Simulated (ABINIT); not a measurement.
Planning a run of ABINIT 10.8.3 on AlN (P6_3/mmc). The input:

```
acell 3*1.0 Angstrom
rprim 
  3.312115741816 -0.000000000004 0.000000000000
  -1.656057870905 2.868376372688 0.000000000000
  0.000000000000 0.000000000000 4.187563000000
ntypat 2
znucl 13 7
natom 4
typat 1 1 2 2
xred 
  0.333333333333 0.666666666667 0.750000000000
  0.666666666667 0.333333333333 0.250000000000
  0.333333333333 0.666666666667 0.250000000000
  0.666666666667 0.333333333333 0.750000000000
pp_dirpath "pseudos"
pseudos "Al.upf, N.upf"
ecut 36
ngkpt 3 3 2
nshiftk 1
shiftk 0 0 0
kptopt 1
chksymbreak 0
irdden 1
istwfk *1
nband 80
prtvol 0
optdriver 6
gwr_task "HDIAGO"
paral_kgb 0
occopt 1
indata_prefix "in"
outdata_prefix "out"
tmpdata_prefix "tmp"
```

```sh
OMP_NUM_THREADS=1 mpirun -n 4 abinit run.abi > log
```

Q: Estimate wall time and host memory on 4 MPI ranks of Arm Neoverse V2, shared host.

It took 27 s; on shared hardware allow 13 s to 54 s. Peak host memory was 1.9 GiB.

[Paths, hosts, dates, memory and timing lines, banners, echoed tables and standing remarks are left out of the program output.]

[Logs are printed without paths, hosts, clocks, repeated set-up lines and the standing remarks that a program may print on its own settings, such as how far it seeks lower states.]

[Runs of the session that timed out or met a known fault of the program may be left out.]

[Hosts, paths, dates, database ids (printed as entryN), source tags and the programs' standing remarks are cut or masked in the printed files.]

[G0W0 gaps are taken among the corrected bands and points alone; a level outside them can change the order at an edge.]

[Where the unnamed code stands beside ABINIT at settings called matched, ABINIT's density can come from a denser mesh and the files from another edition; pairs whose starting gaps differed by over 0.03 eV were left out, so agreement reads better than it is.]
